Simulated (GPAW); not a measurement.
# Bands by layer and vacuum level of the (001) face of hcp Mg (8-atom slab), part 2 of 3

How far below the vacuum do the levels of the (001) face of hcp Mg (8-atom slab) lie, and where along the normal do they sit?

From the literature, measured:
- Work function, clean Mg(0001) work function: 3.84 eV (clean Mg surface, quoted literature value; literature value quoted for comparison; surface orientation of the measured sample not stated explicitly). Quoted in “O adsorption and incipient oxidation of the Mg(0001) surface”, 2003, arxiv:cond-mat/0307038.
- Relaxation, expansion of first interlayer distance relative to bulk spacing: 1.7 % (clean Mg(0001), quoted literature value; literature value quoted for comparison; temperature not stated). Quoted in “O adsorption and incipient oxidation of the Mg(0001) surface”, 2003, arxiv:cond-mat/0307038.

GPAW 26.7.0; DFT, PBEsol, PAW datasets of GPAW, plane waves, scalar-relativistic.

So far, work function, upper face (eV): step 2 (relaxing the atoms) 3.73.

**3. Bands by layer**

The main run: bands along the zone's path, each state's share in the top and middle regions, the DOS and the planar potential.

File run.py:

```python
import json
import numpy as np
from ase import Atoms
from ase.parallel import paropen
from gpaw import GPAW, PW, FermiDirac, Mixer, MixerDif, setup_paths

setup_paths.insert(0, '.')
atoms = Atoms(['Mg', 'Mg', 'Mg', 'Mg', 'Mg', 'Mg', 'Mg', 'Mg'],
              cell=[[3.209, 0.0, 0.0], [1.6045, 2.779076, 0.0], [0.0, 0.0, 32.239956]],
              scaled_positions=[[-0.0, -0.0, 0.779502], [0.666664, 0.666664, 0.699116], [-0.0, -0.0, 0.620047], [0.666667, 0.666667, 0.540411], [0.0, 0.0, 0.459589], [0.666664, 0.666664, 0.379969], [-0.0, -0.0, 0.300883], [0.666664, 0.666664, 0.220488]],
              pbc=(True, True, True))
params = dict(mode=PW(420),
              xc='PBEsol',
              kpts={'size': (12, 12, 1), 'gamma': True},
              occupations=FermiDirac(0.05),
              nbands=-11,
              maxiter=200,
              txt='gs.txt',
              mixer=Mixer(0.05, 8, 80))
atoms.calc = calc = GPAW(**params)
atoms.get_potential_energy()
ef = calc.get_fermi_level()
nk, ns = len(calc.get_ibz_k_points()), calc.get_number_of_spins()
out = dict(free=atoms.get_potential_energy(force_consistent=True), ef=ef, nel=calc.get_number_of_electrons(), cell=atoms.cell[:], frac=atoms.get_scaled_positions(wrap=False),
           eig=[[calc.get_eigenvalues(k, s) for k in range(nk)] for s in range(ns)], forces=atoms.get_forces(apply_constraint=False))
out['v'] = calc.get_electrostatic_potential().mean(axis=(0, 1))
out['site_potential'] = calc.get_atomic_electrostatic_potentials()
dos = calc.dos(shift_fermi_level=False)
e = ef + np.arange(-30, 12, 0.05)
out['e'], out['dos'] = e - ef, dos.raw_dos(e, width=0.15)
kpts = [[-0.333333, 0.333333, 0.0], [-0.366667, 0.316667, 0.0], [-0.4, 0.3, 0.0], [-0.433333, 0.283333, 0.0], ..., [-0.35, 0.3, 0.0]]  # list cut here
bands = calc.fixed_density(kpts=kpts, symmetry='off', txt='bands.txt', convergence={'bands': -2})
out['band_e'] = [[bands.get_eigenvalues(k, s) for k in range(len(kpts))] for s in range(ns)]
bands.write('bands.gpw', mode='all')
with paropen('out.json', 'w') as f:
    json.dump(out, f, default=lambda a: a.tolist())
```

Launch:

```sh
gpaw-setup -f PBEsol Mg > setup.log
OMP_NUM_THREADS=1 mpirun -n 2 gpaw python run.py > run.log
```

Numbers of over 12 decimals in the logs are rounded to 6 here.

What it wrote:

```text
__  _  _
 | _ |_)|_||  |
 |__||  | ||/\| - 26.7.0

units:  Angstrom and eV
cores:  2
OpenMP: True

Versions:

Paths:
        _gpaw.cpython-312-x86_64-linux-gnu.so

Git-hashes:

OMP_NUM_THREADS: 1

Environment variables:
  GPAW_CPUPY:          False
  GPAW_DEBUG:          False
  GPAW_MPI_BACKEND:    cgpaw
  GPAW_MPI_OPTIONS:    None
  GPAW_NO_C_EXTENSION: False
  GPAW_NO_GPU_MPI:     False
  GPAW_TRACE:          False
  GPAW_USE_GPUS:       False

Input parameters:
  mode=PW(ecut=420.0),
  kpts=MonkhorstPack(size=(12, 12, 1), gamma=True),
  maxiter=200,
  mixer=Pulay(name='pulay', nmaxold=8, beta=0.05, weight=80, sigma=0.015, g_ss=None),
  nbands=-11,
  occupations=Occupations(name='fermi-dirac', width=0.05, fixmagmom=False),
  xc=XC(name='PBEsol')

Diagonalizing LCAO Hamiltonian
Converting LCAO to pw mode

       Mg

                 Mg

       Mg

                 Mg

       Mg

                 Mg

       Mg

                 Mg

Atoms  # Å, Bohr magnetons
|   | symbol |        x |        y |         z |    initial magnetic moments |
|---|--------|----------|----------|-----------|-----------------------------|
| 0 |     Mg | 0.000000 | 0.000000 | 25.131110 | ( 0.0000,  0.0000,  0.0000) |
| 1 |     Mg | 3.208987 | 1.852710 | 22.539469 | ( 0.0000,  0.0000,  0.0000) |
| 2 |     Mg | 0.000000 | 0.000000 | 19.990288 | ( 0.0000,  0.0000,  0.0000) |
| 3 |     Mg | 3.209002 | 1.852718 | 17.422827 | ( 0.0000,  0.0000,  0.0000) |
| 4 |     Mg | 0.000000 | 0.000000 | 14.817129 | ( 0.0000,  0.0000,  0.0000) |
| 5 |     Mg | 3.208987 | 1.852710 | 12.250184 | ( 0.0000,  0.0000,  0.0000) |
| 6 |     Mg | 0.000000 | 0.000000 |  9.700455 | ( 0.0000,  0.0000,  0.0000) |
| 7 |     Mg | 3.208987 | 1.852710 |  7.108523 | ( 0.0000,  0.0000,  0.0000) |

Unit cell  # Å
| periodic |        x |        y |         z |   lengths |    angles |
|----------|----------|----------|-----------|-----------|-----------|
|      yes | 3.209000 | 0.000000 |  0.000000 |  3.209000 | 90.000000 |
|      yes | 1.604500 | 2.779076 |  0.000000 |  3.209000 | 90.000000 |
|      yes | 0.000000 | 0.000000 | 32.239956 | 32.239956 | 60.000004 |

Number of symmetries: 1
Symmetry operations  # r_c * U_cc + t_c -> r_c
|   | kind |            matrix            |
|---|------|------------------------------|
| 0 |  E   |  1, 0, 0,  0, 1, 0,  0, 0, 1 |

BZ-sampling:
  Number of BZ points: 144
  Number of IBZ points: 74

  Monkhorst-Pack size: [12, 12, 1]
  Monkhorst-Pack shift: [0.041667, 0.041667, 0.0]

K-points  # in reciprocal-cell coordinates
|     |                                coordinates |     weight |
|-----|--------------------------------------------|------------|
|   0 | ( -0.00000000,  -0.00000000,   0.00000000) | 0.00694444 |
|   1 | ( -0.00000000,   0.08333333,   0.00000000) | 0.01388889 |
|   2 | ( -0.00000000,   0.16666667,   0.00000000) | 0.01388889 |
|   3 | ( -0.00000000,   0.25000000,   0.00000000) | 0.01388889 |
|   4 | ( -0.00000000,   0.33333333,   0.00000000) | 0.01388889 |
|   5 | ( -0.00000000,   0.41666667,   0.00000000) | 0.01388889 |
|   6 | ( -0.00000000,   0.50000000,   0.00000000) | 0.00694444 |
|   7 | (  0.08333333,  -0.41666667,   0.00000000) | 0.01388889 |
|   8 | (  0.08333333,  -0.33333333,   0.00000000) | 0.01388889 |
|   9 | (  0.08333333,  -0.25000000,   0.00000000) | 0.01388889 |
| ... |                                            |            |
|  73 | (  0.50000000,   0.50000000,   0.00000000) | 0.00694444 |

Plane wave coefficients: 5687
Cutoff: 420.0 eV

Spin-components: 1 (collinear spins)
Bands:           51
Projectors:      40
Spin-degeneracy: 2
Datatype:        complex128

  Storage: CPU
  Wave functions: 343_403_808 bytes (171_701_904 per core)
  Projectors: 148_134_976 bytes (74_067_488 per core)

Parallelization:
  kpt:    2
  domain: 1
  band:   1

Density:
  Valence electrons: 80.0
  Components: 1
  Grid points: [ 16  16 160]
  Charge: 0.0  # |e|

Potential:
  Grid points: [ 16  16 160]

species:
  Mg:
    name:    Magnesium
    Z:       12.0
    valence: 10
    core:    2
    charge:  0.0  # [|e|]
    compensation charges:
      type: gauss
      rc: 0.33  # [Å]
      lmax: 2
    cutoffs:
      filter: 1.86  # [Å]
      core: 0.54  # [Å]
    projectors
    | kind |    occ | energy [eV] | rcut [Å] |
    |------|--------|-------------|----------|
    |   2s |  2.000 |     -79.588 |    1.090 |
    |   3s |  2.000 |      -4.679 |    1.090 |
    |   2p |  6.000 |     -46.550 |    1.085 |
    |   3p |  0.000 |      -1.306 |    1.085 |
    |    d |        |       0.000 |    1.037 |

    Using partial waves for Mg as LCAO basis

Reference energy: -43501.482652  # eV

eigensolver:
  PPCG
  Converge bands: occupied
  niter=2

density mixing:
  Pulay-Mixer
  Linear mixing parameters: 0.05
  Old densities: 8
  Fourier metric: weight=80, sigma=0.015

occupation numbers:
  Fermi-Dirac:
    width: 0.0500  # eV

poisson solver:
  ecut: 3360.0  # eV

xc functional:
  name: PBEsol with 2 nearest neighbor stencil

Initialization done in: 8.522 s

convergence criteria:
- Maximum [total energy] change in last 3 cyles: 0.0005 eV / valence electron
- Maximum integral of absolute [dens]ity change: 0.0001 electrons / valence electron
- Maximum integral of absolute [eigenst]ate change: 4e-08 eV^2 / valence electron
maximum number of iterations: 200

SCF iterations
|iter     |     time |      energy | eigst |  dens |
|---------|----------|-------------|-------|-------|
|iter:   1|          |  -13.818633 | +0.15 |       |
|iter:   2|          |  -13.806745 | -1.45 | -1.52 |
|iter:   3|          |  -13.773852 | -2.40 | -1.57 |
|iter:   4|          |  -13.740117 | -2.87 | -1.58 |
|iter:   5|          |  -13.717410 | -2.49 | -1.65 |
|iter:   6|          |  -13.707505c| -3.34 | -1.87 |
|iter:   7|          |  -13.710003c| -2.91 | -1.94 |
|iter:   8|          |  -13.703095c| -3.32 | -2.32 |
|iter:   9|          |  -13.700869c| -3.88 | -2.56 |
|iter:  10|          |  -13.700592c| -4.20 | -2.79 |
|iter:  11|          |  -13.700220c| -4.85 | -3.18 |
|iter:  12|          |  -13.700112c| -5.05 | -3.38 |
|iter:  13|          |  -13.700114c| -6.02 | -3.92 |
|iter:  14|          |  -13.700112c| -6.38 | -3.95 |
|iter:  15|          |  -13.700112c| -6.77 | -4.21c|
|iter:  16|          |  -13.700112c| -7.62c| -4.38c|

Converged in 16 steps
SCF loop duration: 201.327 s (12.583 s/step)
Energy contributions relative to reference atoms: (reference = -43501.482652)

Energy contributions:
  Kinetic:         -12.687849
  Coulomb:          21.780454
  Zero:             -0.314726
  External:          0.000000
  Xc:              -22.461147
  Entropy:          -0.033689
  Spinorbit:         0.000000
  ----------------------------
  Free energy:     -13.716957
  Extrapolated:    -13.700112

dipole moment: (-21.275791, -12.283586, 0.000004)  # |e|*Ang

Fermi level: 0.944
Eigenvalues  # (at kpt = [-0.000, -0.000, 0.000])
| band index |      eig [eV] | occ [0-2] |
|------------|---------------|-----------|
|          0 |       -75.081 |     2.000 |
|        ... |               |           |
|         33 |        -5.653 |     2.000 |
|         34 |        -5.252 |     2.000 |
|         35 |        -4.728 |     2.000 |
|         36 |        -4.045 |     2.000 |
|         37 |        -3.241 |     2.000 |
|         38 |        -2.268 |     2.000 |
|         39 |        -1.169 |     2.000 |
|         40 |        -0.293 |     2.000 |
|         41 |         1.109 |     0.072 |
|         42 |         2.346 |     0.000 |
|         43 |         3.466 |     0.000 |
|         44 |         4.180 |     0.000 |
|         45 |         5.107 |     0.000 |
|         46 |         5.188 |     0.000 |
|         47 |         6.867 |     0.000 |
|         48 |         6.885 |     0.000 |
|        ... |               |           |
|         50 |         8.995 |     0.000 |

No gap
No difference between direct/indirect transitions

Forces  # eV/Ang
|        x |        y |        z |
|----------|----------|----------|
| -0.00001 | -0.00000 | -0.01724 |  # Mg   0
|  0.00000 |  0.00000 | -0.01004 |  # Mg   1
| -0.00000 | -0.00000 | -0.02236 |  # Mg   2
| -0.00001 | -0.00001 | -0.05429 |  # Mg   3
| -0.00000 | -0.00000 |  0.05477 |  # Mg   4
|  0.00000 |  0.00000 |  0.02182 |  # Mg   5
| -0.00001 | -0.00001 |  0.01040 |  # Mg   6
| -0.00000 | -0.00000 |  0.01674 |  # Mg   7

Force computation time: 1.245  # s

timing:  # [seconds]
  Total:  354.770  # ━━━━━━━━━━━━━━━━━━━━━━━━━━━━━━━━━━━━━━━━━━━━━━━━━━━━━━━━
  Init:     8.097  # ━╸
  SCF:    201.327  # ━━━━━━━━━━━━━━━━━━━━━━━━━━━━━━━━
  Forces:   1.245  #

Max RSS: 644.152  # MiB
```

Wall time 5.9 min (2 MPI ranks of Intel Xeon at 2.80GHz (Skylake/Cascade Lake), shared host).

This step gave:

| Item | Value |
| --- | --- |
| Fermi energy | 0.9442 eV |
| DOS at the Fermi level | 3.987 states/eV/cell |

A(k,E), total over k along the path and E. Zero: Fermi level.

Values in eV⁻¹, 12 rows by 16 columns, each cell a mean:
```
3.4 4.7 3.0 0.8 1.2 0.7 0.3 0.5 1.1 0.7 1.9 2.1 1.4 1.6 2.7 3.7
2.8 3.9 1.0 0.6 0.8 0.5 1.1 0.8 0.4 1.1 1.8 3.3 2.1 1.8 3.0 2.9
6.8 2.7 1.0 1.0 0.4 1.0 1.1 1.1 0.8 0.6 1.2 2.5 2.7 3.2 2.5 5.6
4.5 1.4 0.9 1.1 1.2 0.5 0.1 0.2 1.0 1.1 1.0 2.2 2.3 2.2 3.5 6.1
1.6 1.8 1.1 0.9 1.2 1.2 1.2 1.2 1.2 0.9 1.1 1.7 4.4 5.1 5.5 1.1
0.2 2.2 1.5 1.1 0.9 0.8 1.1 1.1 0.7 1.1 1.0 1.6 3.5 2.5 0.3 0.1
0.0 1.3 1.9 1.3 1.0 1.1 1.2 1.2 1.0 1.2 1.5 2.4 0.3 0.1 0.0 0.0
0.0 0.1 2.1 1.7 1.2 1.2 1.1 1.2 1.3 1.4 2.0 1.2 0.0 0.0 0.0 0.0
0.0 0.0 0.6 2.4 1.7 1.2 1.3 1.2 1.5 1.9 2.0 0.1 0.0 0.0 0.0 0.0
0.0 0.0 0.0 1.1 2.6 2.0 1.3 1.6 2.2 2.2 0.2 0.0 0.0 0.0 0.0 0.0
0.0 0.0 0.0 0.0 0.9 2.6 3.0 2.9 1.8 0.2 0.0 0.0 0.0 0.0 0.0 0.0
0.0 0.0 0.0 0.0 0.0 0.1 0.2 0.2 0.1 0.0 0.0 0.0 0.0 0.0 0.0 0.0
```
Columns: k along the path (Å⁻¹) from 0 to 3.09; rows upwards: E (eV) from -7.7 to 2.34.

A(k,E), top over k along the path and E. Zero: Fermi level.

Values in eV⁻¹, 12 rows by 16 columns, each cell a mean:
```
0.48 0.76 0.32 0.14 0.25 0.17 0.06 0.10 0.24 0.14 0.26 0.38 0.22 0.24 0.34 0.51
0.50 0.35 0.18 0.10 0.15 0.10 0.24 0.18 0.08 0.19 0.24 0.57 0.32 0.29 0.45 0.51
0.95 0.28 0.17 0.20 0.07 0.19 0.20 0.19 0.15 0.11 0.21 0.28 0.44 0.53 0.39 0.87
0.32 0.23 0.14 0.21 0.23 0.09 0.02 0.04 0.19 0.21 0.17 0.26 0.40 0.46 0.64 0.45
0.11 0.29 0.18 0.14 0.22 0.23 0.23 0.23 0.22 0.15 0.16 0.25 0.58 0.55 0.34 0.04
0.01 0.23 0.27 0.17 0.13 0.15 0.20 0.19 0.11 0.16 0.18 0.27 0.21 0.09 0.01 0.01
0.00 0.07 0.29 0.23 0.16 0.16 0.18 0.18 0.15 0.20 0.27 0.26 0.02 0.01 0.00 0.00
0.00 0.01 0.17 0.29 0.22 0.21 0.19 0.20 0.22 0.25 0.26 0.07 0.00 0.00 0.00 0.00
0.00 0.00 0.03 0.24 0.30 0.22 0.24 0.23 0.27 0.28 0.13 0.00 0.00 0.00 0.00 0.00
0.00 0.00 0.00 0.06 0.25 0.33 0.23 0.27 0.29 0.14 0.01 0.00 0.00 0.00 0.00 0.00
0.00 0.00 0.00 0.00 0.04 0.16 0.24 0.21 0.09 0.01 0.00 0.00 0.00 0.00 0.00 0.00
0.00 0.00 0.00 0.00 0.00 0.01 0.01 0.01 0.00 0.00 0.00 0.00 0.00 0.00 0.00 0.00
```
Columns: k along the path (Å⁻¹) from 0 to 3.09; rows upwards: E (eV) from -7.7 to 2.34.

A(k,E), middle over k along the path and E. Zero: Fermi level.

Ten even steps from '_' (0.00 eV⁻¹) to '@' (1.29 eV⁻¹), each cell a mean:
```
..==..++++..__________________________....::..______..--==::
++::==**..__..______________________....::....::--====::..++
::--==::..____..__________________....__::::..::..____--::::
__--==::__..____....____________::______::::--........::##::
==++==..____..____..............________..--::......====::--
@@**....__..__..________________________....::==++==..__--@@
%%....__..______..______________..______..::..______..--++%%
..--..____..__..____............________....==::..--**++**..
__::....____..__..______________..____..__..--++**++++**..__
__..::....____..____..........______..__......**####--______
____::......____..______________....____..__--..____________
____..::..::______..::______::::______....::::______________
______::::__::________..::..________......--________________
______..::....::______________..__......::..________________
________::::..__::______________::..__::::__________________
__________::::..__..::......::::____::::____________________
____________::::::____......____..::::..____________________
______________--::::..________::::::..______________________
________________--::::--::--::..::..________________________
__________________::----..::----____________________________
______________________......________________________________
____________________________________________________________
```
Columns: k along the path (Å⁻¹) from 0 to 3.09; rows upwards: E (eV) from -7.7 to 2.34.

(Continued in part 3 of 3.)

[Logs are printed without paths, hosts, clocks, repeated set-up lines and the standing remarks that a program may print on its own settings, such as how far it seeks lower states.]

[Hosts, paths, dates, database ids (printed as entryN), source tags and the programs' standing remarks are cut or masked in the printed files.]

[Maps of the electrostatic potential energy from the unnamed code leave out the sawtooth potential of an applied field or a dipole correction, so their vacuum need not be flat; work functions include it.]
